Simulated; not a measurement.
# Be_Al in Al2O3 (R-3c), charge −1, part 2 of 2

Aim: the structure, spin and electronic states of Be_Al in Al2O3 (R-3c) with charge −1. The model is a cell of 80 host atoms with 1 Al taken out and 1 Be put in.

Plane-wave PAW DFT, PBEsol; relaxation and single points of a defect supercell at fixed charge in a uniform background.

So far: Set-up; Relaxing the atoms, PBEsol.

## Step 3: Single point on the relaxed structure

Level of this step: plane-wave PAW DFT, PBEsol; single point of a charged defect supercell on the structure relaxed with PBEsol; PAW set soft_1.

The relaxed structure is kept and the sampling changed to a 2×2×2 shifted mesh. This run also reports how far each state near the gap is spread.

The sampling is now a 2×2×2 shifted mesh.

qm1.point/input.yaml reads:

```yaml
crystal:
  checkpoint: "../qm1.relax.run"
  host: checkpoint
total_charge: -1
basis:
  ecutwfc: 420
  xc_grid: 2
hamiltonian:
  xc: pbesol
  pseudopotentials: { kind: paw, paw: { folder: soft_1 }, xc_functional: pbe }
kpoints:
  mp_grid: { grid: [2, 2, 2], shift: [0.5, 0.5, 0.5] }
scf:
  occupations: { method: fermi_dirac, width: 0.01 }
  max_iter: 100
output:
  forces: true
  eigenvalues: true
  charged_corrections:
    epsilon: [3.29, 3.29, 3.26]
    static_epsilon: [9.66, 9.66, 11.75]
    defect_position: [0.426023, 0.426023, 0.426023]
  eigenstates: { localisation: true }
  populations: true
  band_densities: [{ bands: [v1, v1] }, { bands: [c1, c1] }]
  write_density: true
  write_potential: true
  volumetric_format: npy
checkpoint:
  read: "../qm1.relax.run"
  write: "../qm1.point.run"
  compress: false
  write_wavefunctions: false
  write_every: 100000
```

Launch:

```
> dft run input.yaml --threads 4 --pin off --max-ram 7536MiB --backend cpu --events-out ev --progress --plain --runs-dir out
```

Numbers of over 12 decimals in the logs are rounded to 6 here.

What it wrote:

```text
[...]
crystal.checkpoint: the structure is that of <dir>, a `relax` run, at its step 7: its result, under pbesol at a charge of -1 e; 80 atoms read, 0 with a starting moment; crystal.structure_sha256 for this input is
[...]
Crystal: 80 atoms, lattice volume = 684.717 Å³
Basis set: ecut = 420 eV, 13355 PW (Γ), exchange–correlation on 144×144×144 points (8 copies of the dense FFT grid, shifted against one another)
Bands: 272, of which v1, the nominal top of the filled ones, is band 192 counted from 1 (191 counted from 0)
Symmetry: 1 space group operations
[...]
k-points: 4 of 8 (time reversal used)
[...]
SCF iter   6: F=-43385.142350 eV  HF=-43385.142350 eV  |F-HF|=2.35e-9  |Δ(HF+E_count)|=   4.52e-8  Δρ=1.11e-6  dr2=6.61e-9  ethr=2.60e-11  ⟨swp⟩=8.2  Hψ=5368  notcnv=0
SCF 1 converged in 6 iterations: F = -43385.142350 eV  dr2 = 6.61e-9
[...]
SCF converged after 6 iterations
Free energy (F): -43385.142350 eV
[...]
Internal energy: -43385.142350 eV  (E = F + TS)
E sigma→0 (E₀):  -43385.142350 eV
Fermi energy:    10.718121 eV
[...]
--- Forces (eV/Å), atoms counted from 1 ---
  atom   1  Al     0.00188760     0.00085471     0.01359500
  atom   2  Be    -0.00212290     0.00152014    -0.02691024
  [... 15 atoms left out ...]
  atom  18  O     -0.00688288    -0.00333138     0.00694311
  [... 1 atom left out ...]
  atom  20  O     -0.01216693    -0.00733272    -0.00952988
  [... 4 atoms left out ...]
  atom  25  O      0.00083761     0.00040316     0.01422749
  atom  26  O      0.00346220     0.01320098    -0.00911094
  [... 6 atoms left out ...]
  atom  33  Al     0.00482406     0.01107025     0.00372306
  [... 13 atoms left out ...]
  atom  47  O      0.00331302    -0.00559867     0.00356615
  [... 1 atom left out ...]
  atom  49  O      0.01668428    -0.00820506    -0.01326627
  [... 3 atoms left out ...]
  atom  53  Al    -0.01544569     0.00651899     0.01241502
  [... 27 atoms left out ...]
  max |Σ_I F_I| component: 1.51e-5 eV/Å
[...]
F Makov-Payne    = n/a  (the rows are of the electrons' constant alone; dft place-levels tells what screens the charge)
[...]
--- Band table (eV) ---
[...]
[... further k-points left out ...]
--- Löwdin populations: 80 sites ---
  site symbol       q [e]
     0     Al      1.7829
     1     Be      0.3695
  [... 15 atoms left out ...]
    17      O      6.8337
  [... 1 atom left out ...]
    19      O      6.9032
  [... 4 atoms left out ...]
    24      O      6.8338
    25      O      6.9033
  [... 6 atoms left out ...]
    32     Al      1.7693
  [... 13 atoms left out ...]
    46      O      6.8338
  [... 1 atom left out ...]
    48      O      6.9034
  [... 3 atoms left out ...]
    52     Al      1.7692
  [... 27 atoms left out ...]
  spilling = 0.008338 (of n_electrons = 384.000000)
--- Band densities, each state counted as filled ---
  window                                       electrons  max residual (eV)  cut levels
  bands: [v1, v1]                               2.000000             3.5e-9           0
  bands: [c1, c1]                               2.000000             2.6e-4           0
```

The job ended after 81 s (4 threads of Arm Neoverse V1, shared host; peak memory 3.5 GiB).

In the SCF lines HF is the Harris–Foulkes energy and dr2 the Hartree energy of the density residual, in eV; the loop may stop once dr2 is under the threshold and the program's other checks hold. Hψ counts applications of the Hamiltonian.

Under PBEsol at a 2×2×2 shifted mesh the largest force component on this structure is 0.03 eV/Å.

From eigenstates.tsv, first k-point; energies on the run's zero. The participation number counts the atoms that a state is spread over, of 80; bands count from 0.

| spin | band | energy (eV) | occupation | participation | largest share on | share |
| --- | --- | --- | --- | --- | --- | --- |
| both | 186 | 7.166 | 2.00 | 33.7 | O6 | 0.07 |
| both | 187 | 7.278 | 2.00 | 43.7 | O68 | 0.04 |
| both | 188 | 7.302 | 2.00 | 36.8 | O6 | 0.07 |
| both | 189 | 7.569 | 2.00 | 10.5 | O18 | 0.17 |
| both | 190 | 7.662 | 2.00 | 8.3 | O47 | 0.20 |
| both | 191 | 7.701 | 2.00 | 8.4 | O25 | 0.20 |
| both | 192 | 13.732 | 0.00 | 79.2 | O76 | 0.01 |
| both | 193 | 15.211 | 0.00 | 78.7 | O76 | 0.02 |
| both | 194 | 15.984 | 0.00 | 8.9 | Be2 | 0.32 |
| both | 195 | 16.251 | 0.00 | 64.1 | Al73 | 0.03 |
| both | 196 | 16.421 | 0.00 | 61.6 | O17 | 0.03 |

Under PBEsol at the first k-point of a 2×2×2 shifted mesh, the highest filled state is spread over 8 of 80 atoms, and the lowest empty one, 6.03 eV above it, is spread over 79 of 80 atoms.

Valence electrons by atom (Löwdin), nearest atoms first, with the excess over far atoms of the same element, which can also hold differences between inequivalent host sites (the log counts sites from 0):

```csv
atom,distance from the centre (Å),electrons,excess
Be2,0.51,0.370,-
O20,1.81,6.903,0.125
O26,1.82,6.903,0.126
O49,1.82,6.903,0.126
O25,2.07,6.834,0.056
O18,2.07,6.834,0.056
O47,2.07,6.834,0.056
Al1,2.51,1.783,0.028
```

Smooth density of the highest filled band in the ac plane at fractional y = 0.426, through the centre, with atoms of Be and O and Al within 0.45 Å of it.

Ten steps, logarithmic in the rise over the least value, from '_' (0.00 Å⁻³) to '@' (0.13 Å⁻³), each cell a mean:
```
________________________________________....______________
______________________________________....::..____________
________________________________________......____________
__________________________________________________________
__________________________....______________________..::::
::______________________....::..____________________::--==
--....________..::..____..----....__________________..::==
--==--..____..--====::____::==--..__________....________::
..----::____..--****--..____::--::__________....__________
____..________::==++==::______....________________________
________________..::::..__________________________________
____..::::..______________________________________________
______::--==::::--::..__________________..________________
______..--++====++==::__________________......____________
________::======++++--..__..______________....____________
__________::------==--::::----::__________________________
____________......::::::==****++--________________________
______________________..==##@@%%++--______________________
....____________::..__::==**%%%%##==::________________....
......____......--==....==##@@@@++--::____::::..________..
____________::----++==..::++%%@@%%++::____..----::..______
____________..::::::--::__::++####**==..____..::::..______
____________________....____..--====--..__________________
________________________________......____________________
```
Columns run along a (10.3 Å), rows up along c (10.3 Å). Atoms in or near the plane, at fractional coordinates: Be at (0.45, 0.45), O at (0.03, 0.22), O at (0.28, 0.12), Al at (0.43, 0.93), O at (0.03, 0.72), O at (0.29, 0.62), Al at (0.93, 0.42), O at (0.53, 0.21), O at (0.78, 0.12), Al at (0.93, 0.92), O at (0.53, 0.72), O at (0.78, 0.62).

Smooth density of the lowest empty band in the ac plane at fractional y = 0.426, through the centre, with atoms of Be and O and Al within 0.45 Å of it.

Ten steps, logarithmic in the rise over the least value, from '_' (0.03 × 1e-2 Å⁻³) to '@' (2.11 × 1e-2 Å⁻³), each cell a mean:
```
**++++++==--....==++++==++****++++====--....--++**++++**##
**++++====--..__..==++++====****++======::____::++++====**
****++++++++==::..::++++++==++**++====++==--::..--++++==++
******++++****++==--==++++++++****++++++**++========++++++
++**************++++++==----==++++++++++******++++==--::--
==--++++++++==++++++++==..++++----++++====++++****++::--**
@@**::==++--__::----++==::**%%%%==--==--..::----++++----%%
%%%%==--==--::##%%**::==--::##%%##::====..++%%%%======::++
--==--::====::**@@@@++..----..====::==++--==%%@@%%----==::
==::::--++++==::++##**..--====--::--++**++====####==::====
++++====++++++==--::::::--==++++++++++++**++==----::--++++
++++++==============++========++++++++======++++++++++****
**++====--::__..--++****++----========--....--++**++++++**
**++==----::______--++****++==------==--..____::++++====++
++++======--::..__..==++******++==--======--::..==++++==++
****++====++==--::::--==++++**++++====++++++==----==++++++
++++++++++++++++==----::::::--==++++++++******++++==------
==--==++==============::__::--..--==========++++**++::--++
%%**::====::..::::--==--..==##**--::==--..::----==++----%%
%%%%==::==::--####++::--::::##%%**::----..++%%%%==--==::++
--++--::====::**@@%%++..--::::++++::::==----%%@@%%----==::
==----==++++==--**%%**..--==--::....--++++--==##%%==::==++
++++++++++++++==----::::==++++========++++++==----::--++**
**++++++++======++++====++****++++==========++++++==++****
```
Columns run along a (10.3 Å), rows up along c (10.3 Å). Atoms in or near the plane, at fractional coordinates: Be at (0.45, 0.45), O at (0.03, 0.22), O at (0.28, 0.12), Al at (0.43, 0.93), O at (0.03, 0.72), O at (0.29, 0.62), Al at (0.93, 0.42), O at (0.53, 0.21), O at (0.78, 0.12), Al at (0.93, 0.92), O at (0.53, 0.72), O at (0.78, 0.62).

Electrostatic potential energy in the ac plane at fractional y = 0.426, through the centre, with atoms of Be and O and Al within 0.45 Å of it. With pseudopotentials it is smooth inside the atoms' cores, unlike the true potential.

Values in eV, 13 rows by 16 columns, each cell a mean:
```
  6  13  13  11   9  -2   7   2   6  13  13  11   9  -2   7   1
 -3  10  11   7   4   6   0   2  -3  10  11   7   4   5   0   2
  4  10  11   5  -4   1   8   2   4  10  11   5  -4   1   8   2
-16   7  12  10  -2   1   8  -8 -17   7  12   9  -3   2   8  -8
 -4   2   8   9 -17 -14  10  11  -4   2   9   8 -19 -12  11  11
 13  11   9  10   8  -4   5  10  13  11  10  10   6  -4   7  12
 11  13  13  12  13   9 -11 -14   6  13  12  11   9  -3   0   1
  0  12  12   9   9  11   2 -17  -7  10  12   9   7   2   4   8
 -1  10  12   5  -2   5  11   9   8  11  11   4  -1   5   3  -2
 -1  11  12  10   0  -2   8   3   5  12  12   8  -1  -1   8  -4
-20   1  11   7 -15   0  10   2 -20   1  10   7 -16  -2  10   1
 11   8   8  10  -7 -14  10  13  10   7   8  10  -7 -15  10  13
 13  13  11  11   9   0   0   8  13  13  12  11   9   0   1   8
```
Columns run along a (10.3 Å; values clipped at the 3rd and 97th percentile), rows up along c (10.3 Å). Atoms in or near the plane, at fractional coordinates: Be at (0.45, 0.45), O at (0.03, 0.22), O at (0.28, 0.12), Al at (0.43, 0.93), O at (0.03, 0.72), O at (0.29, 0.62), Al at (0.93, 0.42), O at (0.53, 0.21), O at (0.78, 0.12), Al at (0.93, 0.92), O at (0.53, 0.72), O at (0.78, 0.62).

From the caveats of place-levels on the PBEsol run of this state at a 2×2×2 shifted mesh, each cut to its opening words:

- charge −1: it parts from the run at its places by a charge that spreads by about 2.1 Å along one vector (1.4 Å or more is wide), by its potential at epsilon [3.29, 3.29, [...]
- charge −1: its displacements don't fall off away from the defect: farther atoms stand 0.01 Å off the host's places

## Step 4: What came out

| Property | Result |
| --- | --- |
| charge | −1 |
| total moment | none, the run has no spin polarisation |
| energy gained in the first finished relaxation of this state as set up | 2.52 eV, from the randomly displaced start |
| largest displacement from the ideal sites | 0.51 Å |
| neighbours of Be2 | O 1.64, O 1.64, O 1.64, O 2.45, O 2.45, O 2.45 Å |
| move of Be2 off its site | 0.51 Å |
| highest filled state at the first k-point | spread over 8 of 80 atoms |
| lowest empty state at the first k-point | 6.03 eV above it, spread over 79 of 80 atoms |

At charge −1 the cell relaxes by 2.52 eV from its start (a figure that depends in part on that start) in its first finished relaxation; after the last one (PBEsol) atoms stand up to 0.51 Å from the ideal sites; at the first k-point the highest filled state is spread over 8 of 80 atoms and the lowest empty one lies 6.03 eV above it. place-levels (PBEsol) holds charge −1 at 0 μB, and puts (0/−1) at 0.49 eV above the valence top, with a gap of 6.04 eV. The energy fell by 2.519 eV from the randomly displaced start; against the sites as typed, Be2 ends farthest off, by 0.51 Å, once the mean shift is taken out. Against a neutral run at the same places, place-levels reads the difference in charge as wide (2.07 Å where it is widest against the cell, wide from 1.36 Å); the carrier so read can be that of either run. Keep in mind: PBEsol makes the gap too small and tends to spread out bound carriers.

[Logs are printed without paths, hosts, clocks, repeated set-up lines and the standing remarks that a program may print on its own settings, such as how far it seeks lower states.]

[Hosts, paths, dates, database ids (printed as entryN), source tags and the programs' standing remarks are cut or masked in the printed files.]

[A defect's name tells the site on which it was built; relaxed atoms can leave that site.]

[For some hosts the program warned that the k-mesh of the response run may be too coarse for force constants and the static dielectric constant; such warnings are not shown here.]
